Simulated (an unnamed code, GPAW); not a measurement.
# Energy-loss spectra of Ba3TiO (model structure) at finite momentum

What would EELS show for Ba3TiO (model structure) at finite q? The cell was made here by substitution or stacking, whether or not such a phase is known. It was built so: All Sn replaced by Ti and Sr replaced by Ba in the Pm-3m structure of Sr3SnO. The cell is first relaxed with the unnamed code.

Main program and level: GPAW 26.7.0; DFT, PBE, plane-wave PAW (GPAW data sets), scalar-relativistic, RPA, finite momentum transfer.

**1. The starting structure**

Symmetry: Pm-3m, No. 221, cubic system. Conventional cell: a = 5.592 Å, b = 5.592 Å, c = 5.592 Å, α = 90.00°, β = 90.00°, γ = 90.00°. Nearest to Ba lie 2 O at 2.80 Å. Nearest to Ti lie 12 Ba at 3.95 Å. O has 6 Ba at 2.80 Å nearest. All Sn replaced by Ti and Sr replaced by Ba in the Pm-3m structure of Sr3SnO. Farther neighbours and most contacts between anions are not listed.

**2. Relaxation**

Spectra hang on bond lengths, so the cell is first brought to its minimum.

This step: DFT, PBE, plane-wave PAW, default files, scalar-relativistic, relaxation (unnamed code).

File input.yaml:

```yaml
crystal:
  lattice:
    - [5.59246582, 0.0, 0.0]
    - [0.0, 5.59246582, 0.0]
    - [0.0, 0.0, 5.59246582]
  atoms:
    - { symbol: Ba, position: [0.5, 0.5, 0.0] }
    - { symbol: Ba, position: [0.5, 0.0, 0.5] }
    - { symbol: Ba, position: [0.0, 0.5, 0.5] }
    - { symbol: Ti, position: [0.0, 0.0, 0.0] }
    - { symbol: O, position: [0.5, 0.5, 0.5] }
kpoints:
  mp_grid: { grid: [4, 4, 4] }
scf:
  occupations: { method: fermi_dirac, width: 0.05 }
hamiltonian:
  xc: pbe
output:
  forces: true
  stress: true
relax:
  f_tol: 0.02
  max_steps: 50
  cell: {}
```

Run with:

```console
$ dft run input.yaml --threads 1 --pin off --max-ram 4096MiB --backend cpu --events-out ev --progress --plain --runs-dir out
```

Numbers of over 12 decimals in the logs are rounded to 6 here.

The log of the run:

```text
Engine: dft, x86_64-unknown-linux-gnu
Pseudopotentials: kind: paw
Pseudopotential: Ba, paw, valence charge 10, recommended cutoff 420 eV (normal), Ba.paw
Pseudopotential: Ti, paw, valence charge 12, recommended cutoff 420 eV (normal), Ti.paw
Pseudopotential: O, paw, valence charge 6, recommended cutoff 420 eV (normal), O.paw
Functional definition: PBE
  parameter kappa = 0.804
[...]
F+E_penalty+E_count = -20915.76251318 eV   max|allowed force component| = 3.865e-30 eV/Å   (the final SCF, on the basis selected at the relaxed cell)
  cell:  # Å, volume = 164.0430 Å³
    - [5.474182, 0, 0]
    - [0, 5.474182, 0.0]
    - [0, 0.0, 5.474182]
  atoms:
    - { symbol: Ba, position: [0.5, 0.5, 0] }
    - { symbol: Ba, position: [0.5, 0, 0.5] }
    - { symbol: Ba, position: [0, 0.5, 0.5] }
    - { symbol: Ti, position: [0, 0, 0] }
    - { symbol: O, position: [0.5, 0.5, 0.5] }
[key lines of the parts left out:]
SCF converged after 6 iterations
Free energy (F): -20915.762513 eV
Fermi energy:    8.638097 eV
P = ⅓ Tr σ = 0.0044 GPa (0.044 kbar)
```

Run time: 22 s. Hardware: 1 thread of Intel Xeon Platinum 8259CL at 2.50GHz (Skylake/Cascade Lake), shared host; peak memory 0.5 GiB.

Relaxation path:

```tsv
step	energy less that of the first step (eV)	largest force component (eV/Å)	pressure (GPa)	volume (Å³)
1	0.0000	0.0000	-1.61	174.91
2	-0.0603	0.0000	-0.04	164.53
3*	-0.0569	0.0000	-0.08	164.53
4	-0.0572	0.0000	0.01	164.04
5*	-0.0570	0.0000	0.00	164.04
```

Relaxation steps marked * repeat the geometry before them on a plane-wave basis chosen anew for their cell, so energy and pressure can jump there.

Forces are held to the 48 operations that the run works with; a distortion that breaks them can't arise in this run.

```tsv
conventional cell, symmetrised	before	after	change
a (Å)	5.592	5.474	-2.1 %
b (Å)	5.592	5.474	-2.1 %
c (Å)	5.592	5.474	-2.1 %
volume (Å³/atom)	34.98	32.81	-6.2 %
```

Final coordinates:

```cif
data_structure
_symmetry_space_group_name_H-M 'P 1'
_symmetry_Int_Tables_number 1
_cell_length_a 5.4742
_cell_length_b 5.4742
_cell_length_c 5.4742
_cell_angle_alpha 90.000
_cell_angle_beta 90.000
_cell_angle_gamma 90.000
_cell_volume 164.04
loop_
_atom_site_label
_atom_site_type_symbol
_atom_site_fract_x
_atom_site_fract_y
_atom_site_fract_z
_atom_site_occupancy
Ba1 Ba 0.50000 0.50000 0.00000 1
Ba2 Ba 0.50000 0.00000 0.50000 1
Ba3 Ba 0.00000 0.50000 0.50000 1
Ti4 Ti 0.00000 0.00000 0.00000 1
O5 O 0.50000 0.50000 0.50000 1
```

The relaxation ends with a pressure of 0.00 GPa.

**3. Ground state**

First the ground state: is it a metal or has it a gap?

This step: DFT, PBE, plane-wave PAW (GPAW data sets), scalar-relativistic, ground state (GPAW 26.7.0).

File gs.py:

```python
from ase import Atoms
from ase.dft.bandgap import bandgap
from gpaw import GPAW, PW, FermiDirac

atoms = Atoms(['Ba', 'Ba', 'Ba', 'Ti', 'O'],
              cell=[[5.474181970300, 0.000000000000, 0.000000000000],
                    [0.000000000000, 5.474181970300, 0.000000000000],
                    [0.000000000000, 0.000000000000, 5.474181970300]],
              scaled_positions=[[0.500000000000, 0.500000000000, 1.000000000000],
                                [0.500000000000, 0.000000000000, 0.500000000000],
                                [1.000000000000, 0.500000000000, 0.500000000000],
                                [0.000000000000, 0.000000000000, 0.000000000000],
                                [0.500000000000, 0.500000000000, 0.500000000000]],
              pbc=[True, True, True])
atoms.calc = GPAW(mode=PW(500), xc='PBE', kpts={'size': (4, 4, 4), 'gamma': True},
                  occupations=FermiDirac(0.05), maxiter=150, txt='gs.txt')
print('energy (eV)', atoms.get_potential_energy())
print('Fermi level (eV)', atoms.calc.get_fermi_level())
print('valence electrons', atoms.calc.get_number_of_electrons())
print('gap (eV)', bandgap(atoms.calc, output=None)[0])
print('direct gap (eV)', bandgap(atoms.calc, direct=True, output=None)[0])
atoms.calc.write('gs.gpw')
```

Run with:

```console
$ OMP_NUM_THREADS=1 python gs.py
```

The log of the run:

```text
__  _  _
 | _ |_)|_||  |
 |__||  | ||/\| - 26.7.0

Versions:
  Python: 3.12.14
  ASE:    3.29.0
  Numpy:  2.5.5
  Scipy:  1.18.1
  Libxc:  7.0.0

Input parameters:
  mode=PW(ecut=500.0),
  kpts=MonkhorstPack(size=(4, 4, 4), gamma=True),
  maxiter=150,
  occupations=Occupations(name='fermi-dirac', width=0.05, fixmagmom=False),
  xc=XC(name='PBE')

Diagonalizing LCAO Hamiltonian
Converting LCAO to pw mode
[...]
| band index |      eig [eV] | occ [0-2] |
|          0 |       -50.289 |     2.000 |
|        ... |               |           |
|         18 |         5.056 |     2.000 |
|         19 |         5.056 |     2.000 |
[...]
|         30 |         9.915 |     0.000 |
|         31 |         9.915 |     0.000 |

No gap
No difference between direct/indirect transitions

--- standard output ---
energy (eV) -19.351367
Fermi level (eV) 7.120390
valence electrons 48.0
gap (eV) 0.0
direct gap (eV) 0.0
[key lines of the parts left out:]
Converged in 19 steps
Free energy:     -19.401211
dipole moment: (15.822460, -50.474627, 15.822460)  # |e|*Ang
```

This run has no spin polarisation, although Ti can carry a moment.

Numbers from this step:

- energy: -19.35 eV
- Fermi energy: 7.120 eV
- electrons: 48

There are states at the Fermi level within the smearing, so the occupations stay smeared.

**4. Bands for the response**

The response needs many more empty bands than the density does.

This step: DFT, PBE, plane-wave PAW (GPAW data sets), scalar-relativistic, bands at fixed density (GPAW 26.7.0).

File nscf.py:

```python
from ase.dft.bandgap import bandgap
from gpaw import GPAW, FermiDirac

calc = GPAW('gs.gpw').fixed_density(kpts={'size': (6, 6, 6), 'gamma': True}, nbands=83, convergence={'bands': 77},
                                    occupations=FermiDirac(0.05), txt='nscf.txt')
print('gap (eV)', bandgap(calc, output=None)[0])
print('direct gap (eV)', bandgap(calc, direct=True, output=None)[0])
print('top band over the Fermi level (eV)', min(calc.get_eigenvalues(kpt=k)[76] for k in range(len(calc.get_ibz_k_points()))) - calc.get_fermi_level())
calc.write('full.gpw', mode='all')
```

Run with:

```console
$ OMP_NUM_THREADS=1 python nscf.py
```

The log of the run:

```text
Diagonalizing LCAO Hamiltonian
Converting LCAO to pw mode
convergence criteria:
- Maximum integral of absolute [eigenst]ate change: 4e-08 eV^2 / valence electron
maximum number of iterations: 150

SCF iterations
|iter     |      energy | eigst |  dens |
|iter:   1||             | +3.48 |       |
|iter:   2||             | +2.28 |       |
|iter:   3||             | +1.35 |       |
[...]
|iter:  17||             | -6.97 |       |
|iter:  18||             | -7.38 |       |
|iter:  19||             | -7.71c|       |
SCF steps: 19
  __  _  _
 | _ |_)|_||  |
 |__||  | ||/\| - 26.7.0

Versions:
  Python: 3.12.14
  ASE:    3.29.0
  Numpy:  2.5.5
  Scipy:  1.18.1
  Libxc:  7.0.0

Input parameters:
  mode=PW(ecut=500.0),
  convergence={'bands': 77},
  gpts=array([30, 30, 30]),
  kpts=MonkhorstPack(size=(6, 6, 6), gamma=True),
  maxiter=150,
  nbands=83,
  occupations=Occupations(name='fermi-dirac', width=0.05, fixmagmom=False),
  parallel={},
  xc=XC(name='PBE')

--- standard output ---
gap (eV) 0.0
direct gap (eV) 0.0
top band over the Fermi level (eV) 18.784115
```

**5. Loss at finite momentum**

The inverse dielectric function at finite momentum is what electrons and inelastic X-rays measure.

This step: DFT, PBE, plane-wave PAW (GPAW data sets), scalar-relativistic, RPA, finite momentum transfer (GPAW 26.7.0).

File eels.py:

```python
import numpy as np
from gpaw.response.df import DielectricFunction

df = DielectricFunction('full.gpw', frequencies={'type': 'nonlinear', 'domega0': 0.03, 'omega2': 8},
                        ecut=50,
                        eta=0.15,
                        nbands=77,
                        txt='df.txt')
for i, q_c in enumerate([[0.0000000000, 0.1666666667, 0.0000000000], [0.0000000000, 0.3333333333, 0.0000000000], [0.0000000000, 0.5000000000, 0.0000000000]]):
    df.get_eels_spectrum(xc='RPA', q_c=np.array(q_c), filename=f'eels_{i}.csv')
```

Run with:

```console
$ OMP_NUM_THREADS=1 python eels.py
```

The log of the run:

```text
Using integrator: PointIntegrator
NonLinearFrequencyDescriptor(from 0.000 to 77.986 eV, 517 points)
Nonperiodic BCs:  [False False False]
Using integrator: PointIntegrator
NonLinearFrequencyDescriptor(from 0.000 to 77.986 eV, 517 points)
Nonperiodic BCs:  [False False False]
Using integrator: PointIntegrator

Calculating chi0 body with:
    Ground state adapter containing:
    Number of spins: 1
    Number of kpoints: 216
    Number of irreducible kpoints: 20
    Number of completely occupied states: 21
    Number of partially occupied states: 29

    Linear response parametrization:
    q_c: [0.0, 0.1666666667, 0.0]
    Number of frequency points: 517
    Planewave cutoff: 50.0
    Number of bands: 77
    Number of planewaves: 130
    Broadening (eta): 0.15

Integrating chi0 body.

Symmetries of q_c:
    Direct symmetries (Uq -> q): 8
    Indirect symmetries (TUq -> q): 0
In total 8 allowed symmetries.

60 groups of equivalent kpoints. 72.222222% reduction.

Integral kind: spectral function
```

Read-outs, printed or worked out from the files:

| Quantity | Value |
| --- | --- |
| centre of weight of the strongest loss peak in the window | 9.557 eV |

The momentum lies along (0.00, 1.00, 0.00); shown as far as the bands summed reach, 19 eV; sum at mesh points, not converged in k. The loss function −Im 1/ε(q,E) by energy loss; read off at these points:

```tsv
energy loss (eV)	q = 0.19 Å⁻¹	q = 0.38 Å⁻¹	q = 0.57 Å⁻¹
0.00	0	0	0
0.50	0.0155	0.0170	0.0190
1.00	0.0331	0.0350	0.0374
1.50	0.0480	0.0576	0.0643
2.00	0.0869	0.0962	0.0917
2.50	0.109	0.112	0.110
3.00	0.167	0.146	0.148
3.50	0.258	0.231	0.245
4.00	0.344	0.378	0.341
4.50	0.371	0.387	0.401
5.00	0.355	0.352	0.326
5.50	0.391	0.360	0.285
6.00	0.427	0.377	0.301
6.50	0.502	0.461	0.348
7.00	0.507	0.554	0.454
7.38	0.631	0.565	0.559
7.50	0.582	0.553	0.538
8.00	0.643	0.681	0.554
8.50	0.884	0.766	0.725
9.00	0.976	0.880	0.713
9.35	1.13	0.793	0.676
9.50	1.05	0.795	0.669
9.75	0.900	0.984	0.661
10.00	0.970	0.878	0.735
10.31	1.07	0.966	0.927
10.38	1.04	0.958	0.935
10.50	0.944	0.887	0.906
11.00	0.715	0.602	0.652
11.50	0.481	0.537	0.496
12.00	0.469	0.469	0.434
12.50	0.461	0.479	0.463
13.00	0.480	0.437	0.434
13.50	0.423	0.395	0.413
14.00	0.383	0.404	0.393
14.50	0.379	0.381	0.392
15.00	0.376	0.377	0.378
15.50	0.495	0.434	0.396
16.00	0.563	0.512	0.477
16.44	0.600	0.540	0.493
16.50	0.589	0.537	0.485
17.00	0.556	0.488	0.445
17.50	0.587	0.539	0.477
18.00	0.562	0.565	0.527
18.50	0.517	0.488	0.470
```

**6. Outcome**

- centre of weight of the strongest loss peak in the window (loss at finite momentum, q = 0.19 per Å): 9.56 eV

**Reading.** At q = 0.19 Å⁻¹ the loss function has distinct maxima near 7.4 eV, 9.4 eV, 10.3 eV and 16.4 eV. Heights and fine structure depend on the k-mesh and the broadening typed. Spin-orbit coupling is left out although heavy atoms are present. The run has no spin polarisation; a magnetic or correlated state could open a gap and remove the low-energy features. The window ends at 19 eV, and stronger loss can lie above it. 

[Machine, clock and banner lines and Python warnings are left out of the logs.]

[Logs are printed without paths, hosts, clocks, repeated set-up lines and the standing remarks that a program may print on its own settings, such as how far it seeks lower states.]

[Hosts, paths, dates, database ids (printed as entryN), source tags and the programs' standing remarks are cut or masked in the printed files.]
